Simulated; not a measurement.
Records of electronic-structure calculations.

```
! title: Ti (Im-3m, 1 atom in the cell): the cell at rest
! method: DFT PBEsol, scalar-relativistic, plane waves, PAW
! program: unnamed code
! settings of one run: cutoff 420 eV, 20×20×20 k-mesh, Methfessel-Paxton occupations, smearing width 0.2 eV
! cost: 3 runs, 5.7 s in all on 4 threads of Arm Neoverse V2, shared host (the runs of this entry)
! notes: This is not the structure that Ti takes at ambient pressure and room temperature (hexagonal, No. 194); it is a model or a phase of other conditions.
! space group after relaxation (within 0.01 Å): Im-3m
! lattice constant a: 3.209 Å
! lattice constant b: 3.209 Å
! lattice constant c: 3.209 Å
! volume per atom: 16.5 Å³
CELL_PARAMETERS angstrom
-1.60445 1.60445 1.60445
1.60445 -1.60445 1.60445
1.60445 1.60445 -1.60445
ATOMIC_POSITIONS crystal
Ti 0.00000 0.00000 0.00000
```

[Logs are printed without paths, hosts, clocks, repeated set-up lines and the standing remarks that a program may print on its own settings, such as how far it seeks lower states.]

[Hosts, paths, dates, database ids (printed as entryN), source tags and the programs' standing remarks are cut or masked in the printed files.]
